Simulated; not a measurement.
# λ, α²F and ρ(T) of HfTe2 (P-3m1)

Question: is the lattice of HfTe2 (P-3m1) stable, and if so, what are its coupling constant and resistivity?

Main program and level: unnamed code; DFT PBEsol, scalar-relativistic, plane waves, PAW.

## 1. The structure

It takes space group P-3m1 (No. 164, trigonal). Conventional cell: a = 3.992 Å, b = 3.992 Å, c = 7.032 Å, α = 90.00°, β = 90.00°, γ = 120.00°. Hf has 6 Te at 2.89 Å nearest. Nearest to Te lie 3 Hf at 2.89 Å. Farther neighbours and most contacts between anions are not listed.

## 2. Relaxation

Lattice constant and positions set the bands and the force constants, so the cell is relaxed first.

File input.yaml:

```yaml
crystal:
  lattice:
    - [3.9924001523, 0.0, 0.0]
    - [-1.9962000762, 3.457519954, 0.0]
    - [0.0, 0.0, 7.03236271]
  atoms:
    - { symbol: Hf, position: [0.0, 0.0, 0.0] }
    - { symbol: Te, position: [0.33333333, 0.66666667, 0.24730065] }
    - { symbol: Te, position: [0.66666667, 0.33333333, 0.75269935] }
kpoints:
  mp_grid: { grid: [9, 9, 4] }
hamiltonian:
  xc: pbesol
scf:
  occupations: { method: gaussian, width: 0.1 }
output:
  forces: true
  stress: true
  eigenvalues: true
relax:
  adjacent_minimum: "off"
  f_tol: 0.005
  max_steps: 80
  cell: { stress_tol: 0.05 }
```

Started as:

```sh
> dft run input.yaml --threads 4 --pin off --max-ram 10240MiB --backend cpu --events-out ev --progress --plain --runs-dir out
```

Numbers of over 12 decimals in the logs are rounded to 6 here.

The program printed:

```text
Engine: dft, aarch64-unknown-linux-gnu
Pseudopotentials: kind: paw
Pseudopotential: Hf, paw, valence charge 26, recommended cutoff 420 eV (normal), Hf.paw
Pseudopotential: Te, paw, valence charge 16, recommended cutoff 420 eV (normal), Te.paw
Functional definition: PBEsol
  exchange = pbesol_x
  correlation = pbesol_c
Crystal: 3 atoms, lattice volume = 97.073 Å³
Basis set: ecut = 420 eV, 1943 PW (Γ), exchange–correlation on 54×54×96 points (8 copies of the dense FFT grid, shifted against one another)
Bands: 35, of which v1, the nominal top of the filled ones, is band 29 counted from 1 (28 counted from 0)
Symmetry: 12 space group operations
Space group: P-3m1 (ITA 164), of the structure as read, at distance tolerance 4.6e-5 Å
k-points: 43 of 324
Non-local potential: Hf, projectors of the file, l = 0: 3, l = 1: 2, l = 2: 2, l = 3: 3
Non-local potential: Te, projectors of the file, l = 0: 2, l = 1: 2, l = 2: 2, l = 3: 2
PAW form: soft (Blöchl's): semilocal exchange-correlation on the pseudo side does not see the compensation charge
PAW frozen core: Hf, regenerated for the run's functional, and the local potential with it (the file was generated under x = pbe(κ = 0.804, μ = 0.219515), c = pbe(β = 0.066725))
PAW frozen core: Te, regenerated for the run's functional, and the local potential with it (the file was generated under x = pbe(κ = 0.804, μ = 0.219515), c = pbe(β = 0.066725))
PAW one-centre angular grid: Hf, 590 points (default); XC on 64 Gauss nodes
PAW one-centre angular grid: Te, 590 points (default); XC on 64 Gauss nodes
Initial density: superposition of atomic densities (neutral atoms: chi_scale 0, normalization atom), corrected by the library's trained network
Initial wavefunctions: pseudopotential atomic-orbital guess
Functional: x = pbesol(κ = 0.804, μ = 0.123457), c = pbesol(β = 0.046)
SCF iter   1: F=—  HF=-29403.421320 eV  |F-HF|=—  |Δ(HF+E_count)|=         —  Δρ=2.52e-3  dr2=9.17e-3  ethr=1.77e-3  ⟨swp⟩=5.9  Hψ=5794  notcnv=0
preconditioner: auto → LDOS  [metal: Δε(μ)=0.083 eV  Ē_g=11.396 eV  σ=0.100 eV  W_gap=0.43  n_scr=22 (ndim 8)  ℏωp=20.6 eV  f_vac=0.110  D(μ)=0.65/eV (n_scr^D=2)  β→1.0]
SCF iter   2: F=—  HF=-29403.422402 eV  |F-HF|=—  |Δ(HF+E_count)|=   1.08e-3  Δρ=1.82e-3  dr2=9.49e-3  ethr=1.58e-5  ⟨swp⟩=2.0  Hψ=3120  notcnv=0  defer=31
SCF iter   3: F=—  HF=-29403.419796 eV  |F-HF|=—  |Δ(HF+E_count)|=   2.61e-3  Δρ=4.48e-4  dr2=7.63e-4  ethr=1.58e-5  ⟨swp⟩=2.0  Hψ=2653  notcnv=0  defer=31
SCF iter   4: F=—  HF=-29403.419723 eV  |F-HF|=—  |Δ(HF+E_count)|=   7.34e-5  Δρ=1.47e-4  dr2=3.14e-5  ethr=1.32e-6  ⟨swp⟩=2.0  Hψ=1703  notcnv=0  defer=31
SCF iter   5: F=—  HF=-29403.419718 eV  |F-HF|=—  |Δ(HF+E_count)|=   4.51e-6  Δρ=2.62e-5  dr2=5.39e-7  ethr=5.42e-8  ⟨swp⟩=2.0  Hψ=2655  notcnv=0  defer=31
SCF iter   6: F=—  HF=-29403.419719 eV  |F-HF|=—  |Δ(HF+E_count)|=   2.95e-7  Δρ=1.03e-5  dr2=1.33e-7  ethr=1.72e-10  ⟨swp⟩=9.4  Hψ=7315  notcnv=0
SCF iter   7: F=-29403.419719 eV  HF=-29403.419719 eV  |F-HF|=4.95e-9  |Δ(HF+E_count)|=   2.79e-9  Δρ=3.90e-6  dr2=1.60e-8  ethr=1.72e-10  ⟨swp⟩=4.4  Hψ=4965  notcnv=0
SCF 1 converged in 7 iterations: F = -29403.419719 eV  dr2 = 1.60e-8
  greatest PAW one-centre occupation: 0.998 electrons in one spin orbital (limit 2), on the Hf atom at site 0 (counted from 0), in its partial waves of l = 3
relax step   1: F+E_penalty+E_count = -29403.41971878 eV  Δ(F+E_penalty+E_count) = +0.000e0 eV  max|allowed force component| = 1.404e-2 eV/Å  Δτ_max = 0.0000 Å  P = -1.976 GPa  Ω = 97.073 Å³  (7 SCF iters, dr2 threshold 1.00e-7 eV, accepted)
Crystal: 3 atoms, lattice volume = 85.892 Å³
Basis set: ecut = 420 eV, 1667 PW (Γ), exchange–correlation on 54×54×96 points (8 copies of the dense FFT grid, shifted against one another)
Initial density: handed on by an earlier stage of this run
Initial wavefunctions: those handed on with the density
SCF iter   1: F=—  HF=-29403.745418 eV  |F-HF|=—  |Δ(HF+E_count)|=         —  Δρ=2.02e-2  dr2=1.82e0  ethr=3.10e-3  ⟨swp⟩=6.3  Hψ=5710  notcnv=0
preconditioner: auto → LDOS  [metal: Δε(μ)=0.026 eV  Ē_g=11.631 eV  σ=0.100 eV  W_gap=0.14  n_scr=22 (ndim 8)  ℏωp=21.9 eV  f_vac=0.026  D(μ)=1.18/eV (n_scr^D=2)  β→1.0]
SCF iter   2: F=—  HF=-29403.828524 eV  |F-HF|=—  |Δ(HF+E_count)|=   8.31e-2  Δρ=2.17e-2  dr2=2.14e0  ethr=3.10e-3  ⟨swp⟩=3.1  Hψ=3451  notcnv=0  defer=56
SCF iter   3: F=—  HF=-29403.485744 eV  |F-HF|=—  |Δ(HF+E_count)|=   3.43e-1  Δρ=5.05e-3  dr2=1.05e-1  ethr=3.10e-3  ⟨swp⟩=2.9  Hψ=1973  notcnv=0  defer=54
SCF iter   4: F=—  HF=-29403.470117 eV  |F-HF|=—  |Δ(HF+E_count)|=   1.56e-2  Δρ=6.32e-4  dr2=2.36e-4  ethr=1.81e-4  ⟨swp⟩=2.0  Hψ=1945  notcnv=0  defer=54
SCF iter   5: F=—  HF=-29403.470165 eV  |F-HF|=—  |Δ(HF+E_count)|=   4.79e-5  Δρ=1.94e-4  dr2=3.20e-5  ethr=4.07e-7  ⟨swp⟩=2.3  Hψ=2790  notcnv=0  defer=51
SCF iter   6: F=—  HF=-29403.470143 eV  |F-HF|=—  |Δ(HF+E_count)|=   2.18e-5  Δρ=5.00e-5  dr2=1.55e-6  ethr=5.52e-8  ⟨swp⟩=2.0  Hψ=2700  notcnv=0  defer=51
SCF iter   7: F=—  HF=-29403.470142 eV  |F-HF|=—  |Δ(HF+E_count)|=   6.59e-7  Δρ=2.03e-5  dr2=3.01e-7  ethr=5.17e-10  ⟨swp⟩=11.2  Hψ=7389  notcnv=0
SCF iter   8: F=-29403.470142 eV  HF=-29403.470142 eV  |F-HF|=1.81e-9  |Δ(HF+E_count)|=   3.02e-8  Δρ=4.59e-6  dr2=1.34e-8  ethr=5.17e-10  ⟨swp⟩=4.7  Hψ=5337  notcnv=0
SCF 2 converged in 8 iterations: F = -29403.470142 eV  dr2 = 1.34e-8
  greatest PAW one-centre occupation: 0.998 electrons in one spin orbital (limit 2), on the Te atom at site 2 (counted from 0), in its partial waves of l = 2
relax step   2: F+E_penalty+E_count = -29403.47014234 eV  Δ(F+E_penalty+E_count) = -5.042e-2 eV  max|allowed force component| = 1.353e-1 eV/Å  Δτ_max = 0.1466 Å  P = +0.094 GPa  Ω = 85.892 Å³  energy of the carried Pulay correction = +2.175e-3 eV  (8 SCF iters, dr2 threshold 3.00e-7 eV, accepted)
Crystal: 3 atoms, lattice volume = 87.395 Å³
Basis set: ecut = 420 eV, 1703 PW (Γ), exchange–correlation on 54×54×96 points (8 copies of the dense FFT grid, shifted against one another)
iter 1 solved again at ethr=1.14e-4 eV; its pass at ethr=3.10e-3 eV (dr2=6.61e-2 eV) is discarded
SCF iter   1: F=—  HF=-29403.495562 eV  |F-HF|=—  |Δ(HF+E_count)|=         —  Δρ=4.00e-3  dr2=6.63e-2  ethr=1.14e-4  ⟨swp⟩=1.0  Hψ=7285  notcnv=0
preconditioner: auto → LDOS  [metal: Δε(μ)=0.010 eV  Ē_g=11.509 eV  σ=0.100 eV  W_gap=0.06  n_scr=22 (ndim 8)  ℏωp=21.8 eV  f_vac=0.041  D(μ)=1.30/eV (n_scr^D=2)  β→1.0]
SCF iter   2: F=—  HF=-29403.498005 eV  |F-HF|=—  |Δ(HF+E_count)|=   2.44e-3  Δρ=4.20e-3  dr2=7.41e-2  ethr=1.14e-4  ⟨swp⟩=2.7  Hψ=3032  notcnv=0
SCF iter   3: F=—  HF=-29403.485568 eV  |F-HF|=—  |Δ(HF+E_count)|=   1.24e-2  Δρ=7.07e-4  dr2=1.67e-3  ethr=1.14e-4  ⟨swp⟩=2.0  Hψ=1858  notcnv=0
SCF iter   4: F=—  HF=-29403.485339 eV  |F-HF|=—  |Δ(HF+E_count)|=   2.28e-4  Δρ=1.54e-4  dr2=1.71e-5  ethr=2.88e-6  ⟨swp⟩=2.0  Hψ=1750  notcnv=0
SCF iter   5: F=—  HF=-29403.485331 eV  |F-HF|=—  |Δ(HF+E_count)|=   8.24e-6  Δρ=3.15e-5  dr2=6.43e-7  ethr=2.95e-8  ⟨swp⟩=2.0  Hψ=2705  notcnv=0
SCF iter   6: F=-29403.485330 eV  HF=-29403.485331 eV  |F-HF|=8.99e-8  |Δ(HF+E_count)|=   4.88e-7  Δρ=1.39e-5  dr2=1.31e-7  ethr=5.17e-10  ⟨swp⟩=7.3  Hψ=7055  notcnv=0
SCF 3 converged in 6 iterations: F = -29403.485330 eV  dr2 = 1.31e-7
relax step   3: F+E_penalty+E_count = -29403.48533047 eV  Δ(F+E_penalty+E_count) = -1.519e-2 eV  max|allowed force component| = 1.117e-1 eV/Å  Δτ_max = 0.0329 Å  P = +0.330 GPa  Ω = 87.395 Å³  energy of the carried Pulay correction = +1.861e-3 eV  (6 SCF iters, dr2 threshold 3.00e-7 eV, accepted)
[...]
relax step   4: F+E_penalty+E_count = -29403.49322787 eV  Δ(F+E_penalty+E_count) = -7.897e-3 eV  max|allowed force component| = 3.381e-2 eV/Å  Δτ_max = 0.0346 Å  P = -0.006 GPa  Ω = 86.403 Å³  energy of the carried Pulay correction = +2.067e-3 eV  (6 SCF iters, dr2 threshold 3.00e-7 eV, accepted)
[...]
relax step   5: F+E_penalty+E_count = -29403.49365060 eV  Δ(F+E_penalty+E_count) = -4.227e-4 eV  max|allowed force component| = 2.283e-3 eV/Å  Δτ_max = 0.0136 Å  P = +0.031 GPa  Ω = 85.793 Å³  energy of the carried Pulay correction = +2.196e-3 eV  (6 SCF iters, dr2 threshold 7.14e-8 eV, accepted)
[...]
relax step   6: F+E_penalty+E_count = -29403.49345248 eV  Δ(F+E_penalty+E_count) = +1.981e-4 eV  max|allowed force component| = 3.951e-2 eV/Å  Δτ_max = 0.0010 Å  P = -0.195 GPa  Ω = 86.062 Å³  energy of the carried Pulay correction = +2.139e-3 eV  (6 SCF iters, dr2 threshold 3.12e-8 eV, rejected (line search))
[...]
relax step   7: F+E_penalty+E_count = -29403.49369380 eV  Δ(F+E_penalty+E_count) = -4.320e-5 eV  max|allowed force component| = 3.489e-4 eV/Å  Δτ_max = 0.0021 Å  P = +0.001 GPa  Ω = 85.895 Å³  energy of the carried Pulay correction = +2.174e-3 eV  (8 SCF iters, accepted)
Basis set: ecut = 420 eV, 1691 PW (Γ), exchange–correlation on 54×54×90 points (8 copies of the dense FFT grid, shifted against one another)
Initial wavefunctions: pseudopotential atomic-orbital guess (no wavefunctions were taken with the density)
iter 1 solved again at ethr=3.09e-7 eV; its pass at ethr=3.10e-3 eV (dr2=1.79e-4 eV) is discarded
SCF iter   1: F=—  HF=-29403.491794 eV  |F-HF|=—  |Δ(HF+E_count)|=         —  Δρ=1.08e-4  dr2=1.37e-6  ethr=3.09e-7  ⟨swp⟩=3.7  Hψ=9207  notcnv=0
preconditioner: auto → LDOS  [metal: Δε(μ)=0.051 eV  Ē_g=11.534 eV  σ=0.100 eV  W_gap=0.27  n_scr=22 (ndim 8)  ℏωp=21.9 eV  f_vac=0.025  D(μ)=1.13/eV (n_scr^D=2)  β→1.0]
SCF iter   2: F=—  HF=-29403.491802 eV  |F-HF|=—  |Δ(HF+E_count)|=   8.43e-6  Δρ=8.64e-5  dr2=5.11e-6  ethr=2.37e-9  ⟨swp⟩=3.0  Hψ=3359  notcnv=0
SCF iter   3: F=—  HF=-29403.491792 eV  |F-HF|=—  |Δ(HF+E_count)|=   9.67e-6  Δρ=3.22e-5  dr2=1.29e-6  ethr=2.37e-9  ⟨swp⟩=3.0  Hψ=3170  notcnv=0
SCF iter   4: F=—  HF=-29403.491792 eV  |F-HF|=—  |Δ(HF+E_count)|=   7.20e-7  Δρ=4.68e-6  dr2=2.72e-8  ethr=2.23e-9  ⟨swp⟩=2.0  Hψ=2749  notcnv=0
SCF iter   5: F=—  HF=-29403.491792 eV  |F-HF|=—  |Δ(HF+E_count)|=   1.70e-8  Δρ=1.02e-6  dr2=6.21e-10  ethr=4.68e-11  ⟨swp⟩=2.0  Hψ=2750  notcnv=0
SCF iter   6: F=—  HF=-29403.491792 eV  |F-HF|=—  |Δ(HF+E_count)|=  1.60e-10  Δρ=4.11e-7  dr2=2.51e-10  ethr=1.07e-12  ⟨swp⟩=2.0  Hψ=2710  notcnv=0
SCF iter   7: F=-29403.491792 eV  HF=-29403.491792 eV  |F-HF|=1.46e-11  |Δ(HF+E_count)|=  4.37e-11  Δρ=9.89e-8  dr2=1.51e-11  ethr=1.00e-12  ⟨swp⟩=5.9  Hψ=7336  notcnv=0
SCF 8 converged in 7 iterations: F = -29403.491792 eV  dr2 = 1.51e-11
relax step   8: F+E_penalty+E_count = -29403.49179172 eV  Δ(F+E_penalty+E_count) = +1.902e-3 eV  max|allowed force component| = 1.135e-4 eV/Å  Δτ_max = 0.0000 Å  P = -0.008 GPa  Ω = 85.895 Å³  stress off target by 7.91e-3 GPa  SCF on the basis re-selected at this cell (its energy is not comparable with the rows above)  (7 SCF iters)
basis re-selected at this cell: Δ(F+E_penalty+E_count) = +1.902e-3 eV, ΔP = -0.009 GPa vs the last step (what re-selecting the basis moved, of the pressure what is left beyond the Pulay correction that the steps carried, after the strain that the cell walked since its last selection, with what the two solves' SCF thresholds leave and, on support functions, any second-order correction that the steps lacked; it is no measure of the basis error at this ecutwfc). The dense FFT grid was sized anew with the basis: this SCF ran on 27×27×45 points, the steps before it on 27×27×48, so part of this shift can come from that change (see relax.cell in the input reference). [rest of the remark cut]
SCF converged after 7 iterations
Free energy (F): -29403.491792 eV
Harris-Foulkes:  -29403.491792 eV  (|F-HF|=1.46e-11)
Internal energy: -29403.486125 eV  (E = F + TS)
E sigma→0 (E₀):  -29403.488958 eV
Entropy (-TS):   -0.005667 eV (-1.889 meV/atom)
Fermi energy:    11.962482 eV
--- Per-component energies (eV) ---
  E_band       = -600.374344
  E_kinetic    = 784.745103
  E_local      = -9519.542887  (includes V_loc(G=0)·N_el)
  E_nonlocal   = -1853.990823
  E_hartree    = 4901.017898
  E_xc         = -544.551070
  E_vxc        = -474.569801  (∫ρ·V_xc dr)
  E_paw        = -15976.135173  (= ΣΔE_a)
  E_vpaw       = 660.948461  (= ΣTr[D̂ρ^β])
  E_aug_tail   = -0.000408  (compensation charges beyond the density's cutoff)
  E_ewald      = -7197.029487
  E_core_change = 2.000722  (= ΣΔE_core)
  E_smearing   = -0.005667  (= −TS)
  E_closure    = 0.000000  (closes the sum)
  Σ components = -29403.491792   (vs F -29403.491792, Δ=0.00e0)
--- Forces (eV/Å), atoms counted from 1 ---
  atom   1  Hf     0.00000000    -0.00000000     0.00000000
  atom   2  Te    -0.00000000     0.00000000     0.00011354
  atom   3  Te     0.00000000    -0.00000000    -0.00011354
  max |Σ_I F_I| component: 2.31e-18 eV/Å
--- Stress (GPa, compression-positive) ---
       -0.007906       0.000000      -0.000000
       -0.000000      -0.007906      -0.000000
       -0.000000      -0.000000      -0.006909
  P = ⅓ Tr σ = -0.0076 GPa (-0.076 kbar)
--- Band table (eV; the first three rows and the last of 43) ---
  k-point 0: bands = [... 25 lower, 9.9272, 12.2615, 12.5814, 12.5814, 12.6670, 12.9830, 12.9830, 15.8414, ... 2 higher]
  k-point 1: bands = [... 25 lower, 9.9732, 10.7004, 12.4036, 12.4036, 12.9670, 12.9670, 13.2940, 16.1715, ... 2 higher]
  k-point 2: bands = [... 25 lower, 10.0232, 10.0232, 12.2389, 12.2389, 12.9496, 12.9496, 13.4431, 16.5344, ... 2 higher]
  k-point 42: bands = [... 25 lower, 7.8417, 8.7754, 9.9782, 9.9782, 13.6828, 13.6828, 13.7171, 16.7091, ... 2 higher]
--- Relaxed structure (7 steps of the walk, 6 accepted, 1 SCFs on fresh bases) ---
  F+E_penalty+E_count = -29403.49179172 eV   max|allowed force component| = 1.135e-4 eV/Å   (the final SCF, on the basis selected at the relaxed cell)
  cell:  # Å, volume = 85.8947 Å³
    - [3.879968, 2.8054536907472357e-11, 6.744251415546448e-18]
    - [-1.939984, 3.360151, -1.3488502831092897e-17]
    - [1.1879576283099322e-17, -2.057602969437466e-17, 6.588394]
  atoms:
    - { symbol: Hf, position: [0, 0, -6.57805841370131e-19] }
    - { symbol: Te, position: [0.333333, 0.666667, 0.270033] }
    - { symbol: Te, position: [0.666667, 0.333333, 0.729967] }
```

Wall time 20 s (4 threads of Arm Neoverse V1, shared host); peak memory 0.5 GiB.

The steps of the relaxation:

```tsv
step	energy less that of the first step (eV)	largest force component (eV/Å)	pressure (GPa)	volume (Å³)
1	0.0000	0.0140	-1.98	97.07
2	-0.0504	0.1353	0.09	85.89
3	-0.0656	0.1117	0.33	87.39
4	-0.0735	0.0338	-0.01	86.40
5	-0.0739	0.0023	0.03	85.79
6	-0.0737	0.0395	-0.19	86.06
7	-0.0740	0.0003	0.00	85.89
8*	-0.0721	0.0001	-0.01	85.89
```

Relaxation steps marked * repeat the geometry before them on a plane-wave basis chosen anew for their cell, so energy and pressure can jump there. Relaxation step 6 was tried and not accepted.

Forces are held to the 12 operations that the run works with; a distortion that breaks them can't arise in this run.

```tsv
conventional cell, symmetrised	before	after	change
a (Å)	3.992	3.880	-2.8 %
b (Å)	3.992	3.880	-2.8 %
c (Å)	7.032	6.588	-6.3 %
volume (Å³/atom)	32.36	28.63	-11.5 %
```

The atoms that moved most (Å, as changes of fractional coordinates times the final cell):

```tsv
atom	dx	dy	dz	length
Te3	0.000	0.000	-0.150	0.150
Te2	0.000	0.000	0.150	0.150
```

The relaxed structure:

```xyz
3
Lattice="3.8800 0.0000 0.0000 -1.9400 3.3602 0.0000 0.0000 0.0000 6.5884" Properties=species:S:1:pos:R:3 pbc="T T T"
Hf    0.0000    0.0000    0.0000
Te    0.0000    2.2401    1.7791
Te    1.9400    1.1201    4.8093
```

Numbers from this step:

```yaml
pressure: -0.007573 GPa
volume_per_atom: 28.63 Å³
metallic_on_mesh: yes
gap_on_the_k_mesh: 0 eV
```

The largest force is now 1.1e-4 eV/Å and the largest stress component 0.0079 GPa.

## 3. Relaxation

The cell moved far, so the relaxation is started again from the new cell to confirm it.

input.yaml, the sections that differ from step 2:

```yaml
crystal:
  lattice:
    - [3.8799681911, 0.0, 0.0]
    - [-1.9399840956, 3.3601510194, 0.0]
    - [0.0, 0.0, 6.588394301]
  atoms:
    - { symbol: Hf, position: [0.0, 0.0, 0.0] }
    - { symbol: Te, position: [0.3333333333, 0.6666666667, 0.2700328841] }
    - { symbol: Te, position: [0.6666666667, 0.3333333333, 0.7299671159] }
kpoints:
  mp_grid: { grid: [9, 9, 6] }
# hamiltonian, scf, output, relax: as in step 2
```

The program printed:

```text
[the first part of the log is left out]
  E_paw        = -15976.127653  (= ΣΔE_a)
  E_vpaw       = 660.961678  (= ΣTr[D̂ρ^β])
  E_aug_tail   = -0.000416  (compensation charges beyond the density's cutoff)
  E_ewald      = -7178.256714
  E_core_change = 2.000722  (= ΣΔE_core)
  E_smearing   = -0.005717  (= −TS)
  E_closure    = 0.000000  (closes the sum)
  Σ components = -29403.491155   (vs F -29403.491155, Δ=0.00e0)
--- Forces (eV/Å), atoms counted from 1 ---
  atom   1  Hf     0.00000000     0.00000000     0.00000000
[...]
P = ⅓ Tr σ = -0.0033 GPa (-0.033 kbar)
--- Band table (eV; the first three rows and the last of 62) ---
[...]
--- Relaxed structure (2 steps of the walk, 2 accepted, 1 SCFs on fresh bases) ---
[...]
cell:  # Å, volume = 86.1202 Å³
    - [3.878294, 2.885508147693366e-11, 1.5215515926545951e-18]
    - [-1.939147, 3.358701, -1.141163694490132e-18]
    - [2.5836762952571955e-18, -7.458431022603726e-19, 6.611392]
  atoms:
    - { symbol: Hf, position: [0, 0, 0] }
    - { symbol: Te, position: [0.333333, 0.666667, 0.269359] }
    - { symbol: Te, position: [0.666667, 0.333333, 0.730641] }
```

Elapsed: 8.8 s, on 4 threads; peak memory 0.51 GiB.

Relaxation path:

```tsv
step	energy less that of the first step (eV)	largest force component (eV/Å)	pressure (GPa)	volume (Å³)
1	0.0000	0.0022	0.04	85.89
2	-0.0001	0.0033	0.00	86.12
3	-0.0001	0.0033	0.00	86.12
```

The log counts 1 steps on a newly chosen plane-wave basis, not all of them marked here; energy and pressure can jump at such steps.

```tsv
conventional cell, symmetrised	before	after	change
a (Å)	3.880	3.878	-0.0 %
b (Å)	3.880	3.878	-0.0 %
c (Å)	6.588	6.611	+0.3 %
volume (Å³/atom)	28.63	28.71	+0.3 %
```

Final coordinates:

```xyz
3
Lattice="3.8783 0.0000 0.0000 -1.9391 3.3587 0.0000 0.0000 0.0000 6.6114" Properties=species:S:1:pos:R:3 pbc="T T T"
Hf    0.0000    0.0000    0.0000
Te    0.0000    2.2391    1.7808
Te    1.9391    1.1196    4.8306
```

This step gave:

| Item | Value |
| --- | --- |
| pressure | -0.003308 GPa |
| volume per atom | 28.71 Å³ |

The largest force is now 0.0033 eV/Å and the largest stress component 0.0047 GPa.

(Continued in part 2 of 4.)

[Logs are printed without paths, hosts, clocks, repeated set-up lines and the standing remarks that a program may print on its own settings, such as how far it seeks lower states.]

[Hosts, paths, dates, database ids (printed as entryN), source tags and the programs' standing remarks are cut or masked in the printed files.]
